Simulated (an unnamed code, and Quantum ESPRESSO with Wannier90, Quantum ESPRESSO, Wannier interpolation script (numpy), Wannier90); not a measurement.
# PdPt in the unnamed code and in Quantum ESPRESSO with Wannier90

The same cell of PdPt goes through two programs. Which numbers are robust?

Main program and level: unnamed code, and Quantum ESPRESSO with Wannier90; PBE, plane waves, spinors with spin–orbit coupling; Wannier interpolation.

In doubt: a PseudoDojo file used here is known to give poor structures and forces (steps 5, 6, 7, 8), which bears on pressures, cells, forces and phonons.

## (1) The structure

It takes space group R-3m (No. 166, trigonal). Conventional cell: a = 2.767 Å, b = 2.767 Å, c = 13.681 Å, α = 90.00°, β = 90.00°, γ = 120.00°. Pd has 6 Pd at 2.77 Å and 6 Pt at 2.78 Å nearest. Nearest to Pt lie 6 Pt at 2.77 Å and 6 Pd at 2.78 Å. Farther neighbours are not listed.

Coordinates:

```cif
data_structure
_symmetry_space_group_name_H-M 'P 1'
_symmetry_Int_Tables_number 1
_cell_length_a 4.8320
_cell_length_b 4.8320
_cell_length_c 4.8320
_cell_angle_alpha 33.273
_cell_angle_beta 33.273
_cell_angle_gamma 33.273
_cell_volume 30.23
loop_
_atom_site_label
_atom_site_type_symbol
_atom_site_fract_x
_atom_site_fract_y
_atom_site_fract_z
_atom_site_occupancy
Pd1 Pd 0.00000 0.00000 0.00000 1
Pt2 Pt 0.50000 0.50000 0.50000 1
```

The cell is taken from the Materials Project. The cell comes from a database of computed structures and need not be a phase that has been made.

## (2) Self-consistent run, the unnamed code

Without spin–orbit coupling the spin Hall conductivity of a non-magnetic crystal vanishes, so the run uses two-component states. It also sets the energy scale for the windows of the Wannier step. A path through the zone is solved too, as a test for the model.

File input.yaml:

```yaml
crystal:
  lattice:
    - [1.3834012978, 0.7987071117, 4.5603668681]
    - [-1.3834012978, 0.7987071117, 4.5603668681]
    - [0.0, -1.5974142233, 4.5603668681]
  atoms:
    - { symbol: Pd, position: [0.0, 0.0, 0.0] }
    - { symbol: Pt, position: [0.5, 0.5, 0.5] }
kpoints:
  mp_grid: { grid: [9, 9, 9] }
  band_path:
    path:
      - [0.0, 0.0, 0.0]
      - [0.5, 0.5, 0.5]
      - [0.8128837586, 0.1871162414, 0.5]
      - [0.5, -0.1871162414, 0.1871162414]
      - [0.5, 0.0, 0.0]
      - [0.0, 0.0, 0.0]
    npoints: 15
scf:
  occupations: { method: fermi_dirac, width: 0.05 }
  n_extra_bands: 18
  max_iter: 120
  lower_state_search: "off"
hamiltonian:
  xc: pbe
  pseudopotentials: { kind: paw_fr, paw: { folder: soft_1 } }
magnetization:
  noncollinear: true
  spin_orbit: true
output:
  write_bands: true
  eigenvalues: true
checkpoint:
  write: ck
```

Launch:

```sh
$ dft run input.yaml --threads 4 --pin off --max-ram 9216MiB --backend cpu --events-out ev --progress --plain --runs-dir out
```

Numbers of over 12 decimals in the logs are rounded to 6 here.

The program printed:

```text
[...]
k-point 0: bands = [... 32 lower, 19.8544, 19.8544, 20.9587, 20.9587, 21.2850, 21.2850, 21.4030, 21.4030, ... 14 higher]
  k-point 1: bands = [... 32 lower, 19.6623, 19.6623, 19.9101, 19.9101, 21.0573, 21.0573, 23.3484, 23.3484, ... 14 higher]
  k-point 2: bands = [... 32 lower, 19.4081, 19.4081, 20.1741, 20.1741, 20.7731, 20.7731, 25.2245, 25.2245, ... 14 higher]
  k-point 84: bands = [... 32 lower, 19.5066, 19.5066, 19.7707, 19.7707, 20.4418, 20.4418, 20.9169, 20.9169, ... 14 higher]
[key lines of the parts left out:]
SCF converged after 9 iterations
Magnetization: |M| = 0.0000 μB,  M = (+0.0000, +0.0000, +0.0000) μB
Free energy (F): -19534.483387 eV
Fermi energy:    21.188244 eV
```

It took 7.2 s on 4 threads of AMD EPYC 7B13 (Zen 3), shared host; peak memory 0.63 GiB.

Read from the output:

```
Fermi energy : 21.19 eV
```

The run, held to time reversal, converged; its Fermi energy lies at 21.19 eV on this program's zero.

## (3) Wannier functions

Hall sums need up to millions of k-points, far too many to solve directly. Wannier functions carry the Hamiltonian from a coarse mesh to any point. States in the frozen window are kept exactly on the mesh, and the wide outer window gives the s and p orbitals states to project on.

Trial orbitals: Pd 5s, Pd 5p, Pd 4d, Pt 6s, Pt 6p and Pt 5d (36 spinor functions). The windows are counted from the Fermi energy of the run before: outer to 40.7 eV above it, frozen to 3.0 eV.

input.yaml, the sections that differ from step 2:

```yaml
kpoints:
  mp_grid: { grid: [9, 9, 9] }
checkpoint:
  read: ck
output:
  wannier:
    kmesh: [6, 6, 6]
    projections:
      - { species: Pd, l: s, shell: 5 }
      - { species: Pd, l: p, shell: 5 }
      - { species: Pd, l: d, shell: 4 }
      - { species: Pt, l: s, shell: 6 }
      - { species: Pt, l: p, shell: 6 }
      - { species: Pt, l: d, shell: 5 }
    seedname: w
    disentanglement: { window: [12.12, 61.88], frozen_window: [12.12, 24.19] }
# crystal, scf, hamiltonian, magnetization: as in step 2
```

The program printed:

```text
[...]
Pd: the file doesn't list 5s, so it is added from the neutral free atom; the dataset's partial waves leave at most 4.1e-3 of an orbital's norm unspanned inside its sphere
Pd: the file doesn't list 5p, so it is added from the neutral free atom; the dataset's partial waves leave at most 1.6e-2 of an orbital's norm unspanned inside its sphere
[...]
k-point 0: bands = [... 32 lower, 19.8544, 19.8544, 20.9587, 20.9587, 21.2850, 21.2850, 21.4030, 21.4030, ... 14 higher]
  k-point 1: bands = [... 32 lower, 19.6623, 19.6623, 19.9101, 19.9101, 21.0573, 21.0573, 23.3484, 23.3484, ... 14 higher]
  k-point 2: bands = [... 32 lower, 19.4081, 19.4081, 20.1741, 20.1741, 20.7731, 20.7731, 25.2245, 25.2245, ... 14 higher]
  k-point 84: bands = [... 32 lower, 19.5066, 19.5066, 19.7707, 19.7707, 20.4418, 20.4418, 20.9169, 20.9169, ... 14 higher]
[key lines of the parts left out:]
SCF converged after 3 iterations
Magnetization: |M| = 0.0000 μB,  M = (+0.0000, +0.0000, +0.0000) μB
Free energy (F): -19534.483387 eV
Fermi energy:    21.188236 eV
```

Run time: 31 s. Hardware: 4 threads; peak memory 1.5 GiB.

The run wrote the overlaps, projections and energies for the next step.

## (4) Berry-phase sums

The spin Berry curvature peaks sharply where spin–orbit coupling splits states near the Fermi energy, so the sum is repeated on finer meshes, and a temperature smooths the occupation step.

A script picks the subspace from the projections, lowers the spread by a short descent, and takes spin and orbital operators from the orthonormalised projections. Pairs of states closer than 0.02 eV are damped in the spin and orbital sums (the key broadening serves the optics alone). Meshes are rounded to multiples of the Wannier mesh, and the results are averaged over the point group, which imposes its zeros and equalities. The tops of the windows are set anew from the energies on the Wannier mesh. The key l_leaves_out drops the listed p shells from the orbital operator. 

File berry.in:

```
seed = w
model = projections
fermi_energy = 21.18824
temperature = 300
threads = 4
electrons = 20
meshes = 18 18 18  42 42 42  66 66 66
reduce_mesh = true
outer_window = 12.12 61.15
frozen_window = 12.12 24.19
subspace_iterations = 15
spread_steps = 150
start = atomic
l_leaves_out = 2 5  # p shells of the metals
broadening = 0.1
bands_file = bands.tsv
path = 0 0 0  0.5 0.5 0.5  0.81288376 0.18711624 0.5  0.5 -0.18711624 0.18711624  0.5 0 0  0 0 0
check_window = 1.5
```

Launch:

```sh
$ python berry.py berry.in
```

The program printed:

```text
Wannier interpolation of Berry-phase quantities

 bands 86, functions 36, k-points 216 (6 6 6), neighbours 8
 states in the outer window: 62 to 68; frozen: 20 to 24
 subspace: Omega_I = 29.2304 A^2 after 15 iterations; least singular value of the projections 4.72e-02; spread descent 65 steps; share on the trial orbitals 0.9915
 total spread 47.1093 A^2
   n      centre (A)                     spread (A^2)
   1    0.0000    0.0000    0.0000     1.6380
   2    0.0000    0.0000    0.0000     1.6380
   3    0.0000    0.0000    0.0000     2.1893
   4    0.0000    0.0000    0.0000     2.1893
   5    0.0000    0.0000    0.0000     2.1278
   6    0.0000    0.0000    0.0000     2.1278
[...]
sums are averaged over 24 operations of the point group (12 with time reversal)
 Fermi level of the model for 20 electrons at 300 K: 21.1925 eV (+4 meV from the typed one)

 bands on the path within 1.5 eV of the Fermi level: miss against the run's own, r.m.s. 2.7 meV, largest 19 meV (860 levels)
 model ready after 34 s

 anomalous Hall conductivity at the Fermi level (S/cm)
   mesh            T = 0: yz          zx          xy    |  T: yz          zx          xy       seconds   points summed
   18   18   18          0.0         0.0         0.0  |         0.0         0.0         0.0       4.0      5832
   42   42   42          0.0         0.0         0.0  |         0.0         0.0         0.0       6.1      9504
   66   66   66          0.0         0.0         0.0  |         0.0         0.0         0.0      19.7     31536
 mesh 18 18 18: spin Hall z:xy x:yz y:zx    2125.6    1900.1    1705.3; orbital    1254.2     809.6     191.3; Nernst   0.000   0.000   0.000
 mesh 42 42 42: spin Hall z:xy x:yz y:zx    2203.1    1901.6    1777.7; orbital    1100.9     806.6      95.9; Nernst   0.000   0.000   0.000
 mesh 66 66 66: spin Hall z:xy x:yz y:zx    2218.6    1933.2    1757.8; orbital    1178.9     823.1     193.2; Nernst   0.000   0.000   0.000
 largest part removed by the averaging on the shifted mesh 18 18 18 (noise of model and mesh): ahc 0, shc 59, ohc 81

 at the Fermi level, T = 300 K: states below 19.994, density of states 3.404 /eV a cell
[...]
plasma energies xx yy zz (eV):    6.906    6.906    5.846
[...]
spin Hall conductivity ((hbar/e) S/cm); rows current, columns field
   x       -90.3        0.0        0.0
             0.0       90.3     1933.2
             0.0    -1757.8        0.0
   y         0.0       90.3    -1933.2
            90.3        0.0        0.0
          1757.8        0.0        0.0
   z         0.0     2218.6        0.0
         -2218.6        0.0        0.0
             0.0        0.0        0.0
 orbital (atom-centred) Hall conductivity ((hbar/e) S/cm); rows current, columns field
   x       -39.1        0.0        0.0
             0.0       39.1      823.1
             0.0     -193.2        0.0
   y         0.0       39.1     -823.1
            39.1        0.0        0.0
           193.2        0.0        0.0
   z         0.0     1178.9        0.0
         -1178.9        0.0        0.0
             0.0        0.0        0.0
[...]
done after 64 s
```

The job ended after 64 s (4 threads; peak memory 0.98 GiB).

The model follows the run's bands within 1.5 eV of the Fermi energy to 2.7 meV r.m.s. and 19 meV at worst, inside the 50 and 400 meV that were set as limits.

On the meshes from coarse to fine the spin Hall component z:xy at 300 K reads 2126, 2203 and 2219 (hbar/e) S/cm. The last step changes it by under 1 %, so at the Fermi energy the sum has settled for this model.

T = 300 K, mesh [66, 66, 66]. Spin Hall conductivity against shift of the Fermi energy, zero at the neutral filling; values in (hbar/e) S/cm:

| shift of the Fermi energy (eV) | z:xy | x:yz | y:zx |
| --- | --- | --- | --- |
| -1.50 | -226 | -252 | -263 |
| -1.40 | -376 | -224 | -257 |
| -1.30 | -267 | -84.1 | -95.2 |
| -1.20 | 64.7 | 98 | 74.3 |
| -1.10 | 199 | 153 | 148 |
| -1.00 | 279 | 216 | 228 |
| -0.90 | 384 | 297 | 334 |
| -0.80 | 513 | 390 | 438 |
| -0.65 | 718 | 555 | 611 |
| -0.55 | 895 | 732 | 751 |
| -0.45 | 1228 | 968 | 935 |
| -0.35 | 1719 | 1319 | 1246 |
| -0.25 | 2120 | 1678 | 1605 |
| -0.15 | 2318 | 1954 | 1845 |
| -0.05 | 2288 | 2036 | 1854 |
| 0.00 | 2219 | 1933 | 1758 |
| 0.05 | 2151 | 1813 | 1658 |
| 0.15 | 1945 | 1638 | 1507 |
| 0.25 | 1693 | 1406 | 1298 |
| 0.35 | 1476 | 1158 | 1064 |
| 0.45 | 1279 | 946 | 847 |
| 0.55 | 1127 | 805 | 674 |
| 0.65 | 991 | 732 | 568 |
| 0.80 | 799 | 616 | 535 |
| 0.90 | 687 | 548 | 517 |
| 1.00 | 612 | 505 | 489 |
| 1.10 | 552 | 473 | 461 |
| 1.20 | 495 | 442 | 433 |
| 1.30 | 450 | 416 | 408 |
| 1.40 | 413 | 393 | 385 |
| 1.50 | 378 | 370 | 362 |

## (5) Self-consistent run, Quantum ESPRESSO

The second program starts from the same cell.

File scf.in:

```
&control
  calculation = 'scf', prefix = 'w', outdir = './tmp', pseudo_dir = './pseudo'
/
&system
  ibrav = 0, nat = 2, ntyp = 2
  ecutwfc = 71
  occupations = 'smearing', smearing = 'fd', degauss = 0.003675
  nbnd = 55
  noncolin = .true., lspinorb = .true.
/
&electrons
  conv_thr = 1e-09, mixing_beta = 0.4, mixing_mode = 'plain', electron_maxstep = 100
/
CELL_PARAMETERS angstrom
 1.38340130 0.79870711 4.56036687
 -1.38340130 0.79870711 4.56036687
 0.00000000 -1.59741422 4.56036687
ATOMIC_SPECIES
 Pd 1.0 Pd.upf
 Pt 1.0 Pt.upf
ATOMIC_POSITIONS crystal
 Pd 0.00000000 0.00000000 0.00000000
 Pt 0.50000000 0.50000000 0.50000000
K_POINTS automatic
 9 9 9 0 0 0
```

Launch:

```sh
$ OMP_NUM_THREADS=1 mpirun -n 4 pw.x -nk 4 -in scf.in > scf.out
```

The program printed:

```text
[excerpt: banner, timings and solver notes left out]
Program PWSCF v.7.5 starts
     bravais-lattice index     =            0
     lattice parameter (alat)  =       9.1312  a.u.
     unit-cell volume          =     204.0250 (a.u.)^3
     number of atoms/cell      =            2
     number of atomic types    =            2
     number of electrons       =        36.00
     number of Kohn-Sham states=           55
[...]
Called by electrons:
     Called by c_bands:
     Called by *egterg:
     Called by h_psi:
     General routines
     Parallel routines
=------------------------------------------------------------------------------=
   JOB DONE.
=------------------------------------------------------------------------------=
=------------------------------------------------------------------------------=
   JOB DONE.
=------------------------------------------------------------------------------=
[key lines of the parts left out:]
!    total energy              =    -532.59476082 Ry
the Fermi energy is    21.3711 ev
convergence has been achieved in  12 iterations
```

Numbers from this step:

| Quantity | Value |
| --- | --- |
| Fermi energy | 21.37 eV |

The run, held to time reversal, converged; its Fermi energy lies at 21.37 eV on this program's zero.

## (6) States on the Wannier mesh

This interface needs every point of a uniform mesh, without symmetry, and many empty states for the outer window.

File nscf.in:

```
&control
  calculation = 'nscf', prefix = 'w', outdir = './tmp', pseudo_dir = './pseudo', verbosity = 'low'
/
&system
  ibrav = 0, nat = 2, ntyp = 2
  ecutwfc = 71
  occupations = 'smearing', smearing = 'fd', degauss = 0.003675
  nbnd = 90
  noncolin = .true., lspinorb = .true.
  nosym = .true., noinv = .true.
/
&electrons
  conv_thr = 1e-09, mixing_beta = 0.4, mixing_mode = 'plain', electron_maxstep = 100, diago_full_acc = .true.
/
CELL_PARAMETERS angstrom
 1.38340130 0.79870711 4.56036687
 -1.38340130 0.79870711 4.56036687
 0.00000000 -1.59741422 4.56036687
ATOMIC_SPECIES
 Pd 1.0 Pd.upf
 Pt 1.0 Pt.upf
ATOMIC_POSITIONS crystal
 Pd 0.00000000 0.00000000 0.00000000
 Pt 0.50000000 0.50000000 0.50000000
K_POINTS crystal
216
 0.0000000000 0.0000000000 0.0000000000 0.00462963
 0.0000000000 0.0000000000 0.1666666667 0.00462963
 0.0000000000 0.0000000000 0.3333333333 0.00462963
 ... (the rest of the uniform mesh)
```

Launch:

```sh
$ OMP_NUM_THREADS=1 mpirun -n 4 pw.x -nk 4 -in nscf.in > nscf.out
```

The program printed:

```text
[excerpt: banner, timings and solver notes left out]
[banner, memory and clock lines left out]
     bravais-lattice index     =            0
     lattice parameter (alat)  =       9.1312  a.u.
     unit-cell volume          =     204.0250 (a.u.)^3
     number of atoms/cell      =            2
     number of atomic types    =            2
     number of electrons       =        36.00
     number of Kohn-Sham states=           90
     kinetic-energy cutoff     =      71.0000  Ry
     charge density cutoff     =     284.0000  Ry
[...]
Dense  grid:    16463 G-vectors     FFT dimensions: (  50,  50,  50)
     The potential is recalculated from file :
     ./tmp/w.save/charge-density
     Starting wfcs are   38 randomized atomic wfcs +   52 random wfcs
     Band Structure Calculation
     End of band structure calculation
     Number of k-points >= 100: set verbosity='high' to print the bands.
     the Fermi energy is    21.3387 ev
     (compare with:    21.3711 eV, computed in scf)
     XML data file, pseudopotentials, collected wavefunctions
```

## (7) Overlaps, projections and spin matrices

Overlaps between neighbouring points give spreads and the position operator; the spin matrices serve the spin current.

File pw2wan.in:

```
&inputpp
  outdir = './tmp', prefix = 'w', seedname = 'w'
  write_mmn = .true., write_amn = .true., write_spn = .true., spn_formatted = .true.
/
```

Launch:

```sh
$ OMP_NUM_THREADS=1 mpirun -n 4 pw2wannier90.x -in pw2wan.in > pw2wannier90.out
```

The program printed:

```text
[excerpt: banner, timings and solver notes left out]
[banner, memory and clock lines left out]
     Reading nscf_save data
     ./tmp/w.save/
     IMPORTANT: XC functional enforced from input :
     Exchange-correlation= PBE
                           (   1   4   3   4   0   0   0)
     Any further DFT definition will be discarded
     Please, verify this is what you really want
     Reading collected, re-writing distributed wavefunctions
      Spin CASE ( non-collinear )
  Wannier mode is: standalone
  -----------------
  *** Reading nnkp
  -----------------
[...]
0.000000    0.000000    0.000000  1  1  1    1.000000
[... cut ...]
  *** Compute  A projections
  Number of local k points =      216
  AMN calculated
  ---------------
  *** Compute  M
  ---------------
  Number of local k points =      216
  MMN calculated
  ------------------
  *** Compute  Spin
  ------------------
  Number of local k points =      216
  SPIN calculated
  *** Orbital terms are not computed
  *** SHC terms are not computed
  ----------------
  *** Write bands
  ----------------
  *** Plot info is not printed
  *** Parity info is not printed
  ------------
  *** Stop pp
  ------------
     Internal routines:
     Internal routines:
```

## (8) Wannier90

Wannier90 first disentangles the subspace, then fixes the gauge.

File w.win:

```
num_wann = 36
num_bands = 74
exclude_bands = 1-16
dis_win_max = 64.24
dis_froz_max = 24.37
dis_num_iter = 200
dis_conv_tol = 1e-7
dis_mix_ratio = 0.8
num_iter = 200
conv_tol = 1e-6
conv_window = 4
num_print_cycles = 50
guiding_centres = true
spinors = true
spn_formatted = true
write_u_matrices = true
begin projections
f=0.000000,0.000000,0.000000:s;p;d
f=0.500000,0.500000,0.500000:s;p;d
end projections
begin unit_cell_cart
ang
 1.38340130 0.79870711 4.56036687
 -1.38340130 0.79870711 4.56036687
 0.00000000 -1.59741422 4.56036687
end unit_cell_cart
begin atoms_frac
Pd 0.00000000 0.00000000 0.00000000
Pt 0.50000000 0.50000000 0.50000000
end atoms_frac
mp_grid = 6 6 6
begin kpoints
 0.0000000000 0.0000000000 0.0000000000
 0.0000000000 0.0000000000 0.1666666667
 0.0000000000 0.0000000000 0.3333333333
 ... (the rest of the uniform mesh)
end kpoints
```

Launch:

```sh
$ OMP_NUM_THREADS=1 mpirun -n 4 wannier90.x w > wannier90.out
```

The program printed:

```text
[excerpt: banners, tables of k-points and intermediate centres left out]
                                    SYSTEM
                                    ------
                              Lattice Vectors (Ang)
                    a_1     1.383401   0.798707   4.560367
                    a_2    -1.383401   0.798707   4.560367
                    a_3     0.000000  -1.597414   4.560367
                   Unit Cell Volume:      30.23338  (Ang^3)
                        Reciprocal-Space Vectors (Ang^-1)
                    b_1     2.270919   1.311116   0.459260
[...]
 All done: wannier90 exiting
```

Read from the output:

| Property | Result |
| --- | --- |
| gauge-invariant spread | 27.57 Å² |
| diagonal spread | 0.02100 Å² |
| off-diagonal spread | 8.154 Å² |
| total spread | 35.75 Å² |

Interpolated by postw90 (geninterp) along a path through the zone, the model misses the run's bands near the Fermi energy by 3.6 meV r.m.s. (22 meV at most).

(Continued in part 2 of 2.)

[Logs and program files are shortened in this print: banners, set-up blocks, solver, clock and traceback lines can be left out without a mark of their own.]

[Logs are printed without paths, hosts, clocks, repeated set-up lines and the standing remarks that a program may print on its own settings, such as how far it seeks lower states.]

[Hosts, paths, dates, database ids (printed as entryN), source tags and the programs' standing remarks are cut or masked in the printed files.]

[Where a cell is said to come from a database of computed structures, the database is the Materials Project.]

[Lattice constants of own cells that a recipe calls measured were typed without a cited source.]
